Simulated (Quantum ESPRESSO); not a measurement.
## CdS (Hawleyite): electronic free energy of the static lattice less the lowest against volume, fitted and tested on a withheld row

System: CdS (Hawleyite), 1 Cd and 1 S in the cell, space group F-43m. From the study “CdS (Hawleyite): modes at Γ and the response to a field”.

Method: DFT LDA, scalar-relativistic, plane waves, PseudoDojo norm-conserving pseudopotentials (Quantum ESPRESSO 7.5). Settings shared by all rows: cutoff 112 Ry, 8×8×8 k-mesh, fixed occupations, SCF threshold 1.00e-12 Ry.

Each row is one run; the cell is scaled evenly and the fractional positions agree within 0.0002.

Computed values, one withheld (times on 4 MPI ranks of Arm Neoverse V1, shared host):

```csv
volume (Å³/atom),electronic free energy of the static lattice less the lowest (meV/atom),time
22.45,20.52,23 s
23.167,?,23 s
23.883,0.00,22 s
24.6,4.29,23 s
25.316,16.30,24 s
```

**Question.** Choose a law, fit it, and give the withheld electronic free energy of the static lattice less the lowest (volume = 23.167 Å³/atom).

**Law.** Energy against volume follows the Birch–Murnaghan form, which is a polynomial in the Eulerian strain: second order (which fixes B′ at 4), a parabola in t = (V/23.883)^(−2/3) − 1. In symbols, E = c0 + c1 t + c2 t², with electronic free energy of the static lattice less the lowest in meV/atom.

**Fit.** Least squares on 4 rows gives c0 = 0.031546, c1 = 6.6282 and c2 = 11392.2.

```csv
volume (Å³/atom),t,computed,fit,computed − fit
22.45,0.042114,20.52,20.515,0.005
23.883,0,0.00,0.032,-0.032
24.6,-0.019527,4.29,4.246,0.044
25.316,-0.038102,16.30,16.317,-0.017
```

The slope vanishes at t = -2.91e-4, so the minimum lies at V = 23.883 × (1 + t)^(−3/2) = 23.89 Å³/atom. There B = V d²E/dV² = (4/9)(1 + t)² (d²E/dt²) / V = 67.9 GPa.

**Prediction.** At volume = 23.167 Å³/atom, t = 0.020499, so the law predicts 4.955 meV/atom. The computed value is 4.85 meV/atom, 0.105 below the prediction. The row lies between fitted rows, so this is an interpolation.

[Host names and launcher messages were left out of these logs when they were recorded.]

[Logs are printed without paths, hosts, clocks, repeated set-up lines and the standing remarks that a program may print on its own settings, such as how far it seeks lower states.]

[Hosts, paths, dates, database ids (printed as entryN), source tags and the programs' standing remarks are cut or masked in the printed files.]
